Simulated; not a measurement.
# Effective band structure of Ag3Sb, part 2 of 2

Aim: the bands of Ag3Sb unfolded onto the small cell's zone, to see what the superstructure does to them. Spin–orbit coupling is left out of the bands unless a step names it.

DFT, r2SCAN, plane-wave PAW, default files, scalar-relativistic.

So far: The structure; Unfolding onto the small cell.

The database entry behind the starting cell is an old determination (1940), so it need not match the best structure at ambient conditions.

## (2) Unfolding onto the small cell (continued)

Maxima picked by a test of local sharpness, so broad peaks and shoulders can be missing; peaks within 0.45 eV of a curve's cut are left out. Valence peaks, by row:

```tsv
photon energy (eV)	binding energy (eV)	height (% of the maximum within 13 eV)	main shell	its share (%)
21.2	5.8	84.88	Ag 4d	97.52
21.2	4.65	100	Ag 4d	98.89
150	12.05	4.634	Sb 5s	78.73
150	5.8	84.34	Ag 4d	97.71
150	4.65	100	Ag 4d	98.46
1487	5.8	84.24	Ag 4d	98.31
1487	4.65	100	Ag 4d	98.95
5950	12.05	13.99	Sb 5s	85.55
5950	9.45	8.406	Sb 5s	79.66
5950	5.8	85.79	Ag 4d	92.76
5950	4.65	100	Ag 4d	95.08
5950	1.8	11.06	Sb 5p	40.34
```

Shapes are the site's partial DOS without matrix elements, which overweights lines from ligand s bands. The intensity, Ag L-beta2 by emission energy less the core level's binding energy, zero at the Fermi level; read off at these points:

```tsv
emission energy less the core level's binding energy (eV)	intensity, Ag L-beta2 (% of the unpolarised maximum)
-14.00	2.69
-13.50	3.06
-13.00	3.51
-12.50	4.06
-12.00	4.73
-11.50	5.52
-11.00	6.50
-10.50	7.74
-10.00	9.36
-9.50	11.5
-9.00	14.5
-8.50	18.9
-8.00	25.7
-7.50	36.3
-7.00	51.7
-6.50	70.2
-6.00	87.0
-5.50	97.5
-5.12	100.0
-5.00	99.6
-4.50	92.3
-4.00	76.8
-3.50	58.4
-3.00	42.6
-2.50	31.2
-2.00	23.4
-1.50	18.0
-1.00	14.1
-0.50	11.2
0.00	9.00
0.50	7.28
1.00	5.99
```

Sums over each group's atoms; left-over states aren't shared out by site. Site centres, by row:

```tsv
group	element	shell	occupied states	centre of occupied part (eV)	centre up to the window's top (eV)
Sb1	Sb	5s	1.83	-8.899	-8.066
Sb1	Sb	5p	3.618	-4.235	-1.568
Sb1	Sb	4d	0.007363	-5.219	-3.421
Ag2	Ag	5s	0.8019	-5.16	-0.4192
Ag2	Ag	4d	9.846	-5.205	-5.102
Ag3	Ag	5s	0.9321	-4.372	-0.3845
Ag3	Ag	4d	9.871	-4.95	-4.865
Ag4	Ag	5s	0.7942	-5.171	-0.4143
Ag4	Ag	4d	9.849	-5.178	-5.077
```

Table of broadened DOS, unweighted empty DOS by E, zero at the Fermi level; read off at these points:

```tsv
E (eV)	broadened DOS, unweighted empty DOS (states/eV/cell)
-0.93	9.0e-6
-0.62	0.00196
-0.42	0.0257
-0.12	0.295
-0.03	0.475
0.17	0.839
0.38	1.08
0.68	1.36
0.88	1.47
0.97	1.45
1.27	1.04
1.48	0.780
1.77	0.797
2.08	1.12
2.27	1.37
2.58	1.57
2.88	1.58
3.08	1.62
3.38	1.80
3.67	1.74
3.88	1.70
4.17	1.84
4.28	1.85
4.47	1.77
4.67	1.70
4.97	1.71
5.28	1.58
5.58	1.38
5.78	1.31
6.08	1.33
6.38	1.41
6.58	1.49
6.88	1.65
```

The spectra weight each projected shell by its atomic cross section (Dirac–Hartree–Slater) and angular factor, for linear light with the analyser at 54.7° from the polarisation. Broadening, on top of any smearing of the DOS itself: a Gaussian of 0.35 eV and a Lorentzian of 0.1 eV plus 0 times the binding energy (full widths), Fermi edge at 20 K. Curves are cut 10 eV under the photon energy, above any shell that the free atom's threshold puts out of reach, or at the lower edge of the window: 11.2 eV at 21.2 eV, 14.2 eV at 150 eV, 14.2 eV at 1486.7 eV and 14.2 eV at 5950 eV. A star in tables and legends marks shells that hold the states left over by the projection (1.1 % of the filled ones), a stand-in for orbitals that the files don't project on. Dipole terms alone, which is rough above 3 keV; no background, satellites or final-state effects.

How the area divides among the shells (%):

```tsv
shell	21.2 eV	150 eV	1486.7 eV	5950 eV
Sb 5s	0.0	3.5	2.0	9.9
Sb 5p	5.9	3.1	2.7	8.9
Ag 5s	0.0	2.0	1.1	5.0
Ag 4d	94.0	91.4	94.1	76.0
```

Cross sections used, in Mb an electron:

```tsv
shell	21.2 eV	150 eV	1486.7 eV	5950 eV
Sb 5s	0.016	0.023	7.3e-4	5.3e-5
Sb 5p	0.97	0.010	5.0e-4	2.4e-5
Ag 5s	0.011	0.0095	2.7e-4	1.9e-5
Ag 4d	1.9	0.038	0.0021	2.5e-5
```

States with weight above 0.08 nearest the zero at Γ of the zone, within the window kept, -7.5 to 2.6 eV (levels that the program groups as degenerate share a row):

```tsv
E (eV)	weight, total
-5.15	0.45
-5.13	0.70
-4.73	0.53
-4.67	0.76
-4.47	0.92
-3.78	0.46
-3.45	0.82
-3.26	0.24
-2.37	0.22
0.19	0.62
```

States with weight above 0.08 nearest the zero at M of the zone, within the window kept, -7.5 to 2.6 eV (levels that the program groups as degenerate share a row):

```tsv
E (eV)	weight, total
-4.89	0.50
-4.54	0.50
-4.49	0.50
-4.16	0.50
-3.87	0.50
-3.77	0.50
-3.35	0.50
-1.91	0.50
-0.56	0.50
1.26	0.50
```

States with weight above 0.08 nearest the zero at K of the zone, within the window kept, -7.5 to 2.6 eV (levels that the program groups as degenerate share a row):

```tsv
E (eV)	weight, total
-4.57	0.68
-4.50	0.32
-4.42	0.31
-4.33	0.53
-4.17	0.43
-2.46	0.60
-1.17	0.69
-0.79	0.83
-0.36	0.21
1.87	0.36
```

States with weight above 0.08 nearest the zero at A of the zone, within the window kept, -7.5 to 2.6 eV (levels that the program groups as degenerate share a row):

```tsv
E (eV)	weight, total
-4.99	0.64
-4.94	0.48
-4.86	0.11
-4.61	0.79
-4.53	0.55
-4.21	0.76
-4.13	0.24
-3.48	0.22
-0.91	0.10
-0.56	0.23
```

At this lattice the functional leaves a pressure of 4.3 GPa, which widens the bands against the functional's own equilibrium. At the Fermi level the DOS is 1.14 states/eV a cell.

## (3) Outcome

```
least gap of the main run, on its meshes and path                                                       : under 0.05 eV or none
weight of the stored levels near the edges (6 eV each way at most) held by levels of under half a state : 34 %, in 7.9 levels a point
strongest listed peak within 13 eV of the zero, at 1486.7 eV                                            : 4.7 eV binding, mostly Ag 4d
strongest listed peak within 13 eV of the zero, at 21.2 eV                                              : 4.7 eV binding, mostly Ag 4d
Ag 4d centre of the filled part                                                                         : -5.11 eV (9.9 states an atom)
```

In Ag3Sb, 12 % of the unfolded weight of the stored levels near the edges (6 eV each way at most) lies in levels of weight 0.8 or more, which follow one band of the small cell, and 34 % in levels under 0.5; close or degenerate levels can share a band's weight without a visible splitting, and the cell has no clear gap on its mesh. At 21.2 eV the valence spectrum has its highest listed peaks within 10.8 eV at 4.7 eV (Ag 4d) and 5.8 eV (Ag 4d). At 1486.7 eV the valence spectrum has its highest listed peaks within 13 eV at 4.7 eV (Ag 4d) and 5.8 eV (Ag 4d). The shell named is the one with most of the intensity, cross sections included, not always the one with most states there. Semilocal functionals put filled localised shells such as Ag 4d too near the top of the filled states. Spin–orbit coupling is left out, which matters for the heavy atoms here. The small cell is a construct: the lattice that results if the sites told apart by the superstructure are taken as alike. No such crystal need exist. Point labels of the unfolded spectra are those of the small cell's ideal zone; band tables of other cells use their own zones, and a strained cell shifts the points a little. In an ordered cell, fractional weights come from the new period, which folds the small cell's bands onto each other and mixes them.

The run (SCF, states at listed k-points, bands and DOS, r2SCAN, Ag3Sb, 4 atoms, k-mesh 12×8×8, cutoff 500 eV, dense mesh 16×10×10) took 2.9 min on 2 threads of Arm Neoverse V1, shared host.

[Logs are printed without paths, hosts, clocks, repeated set-up lines and the standing remarks that a program may print on its own settings, such as how far it seeks lower states.]

[Hosts, paths, dates, database ids (printed as entryN), source tags and the programs' standing remarks are cut or masked in the printed files.]

[Maps of the electrostatic potential energy from the program leave out the sawtooth potential of an applied field or a dipole correction, so their vacuum need not be flat; work functions include it.]
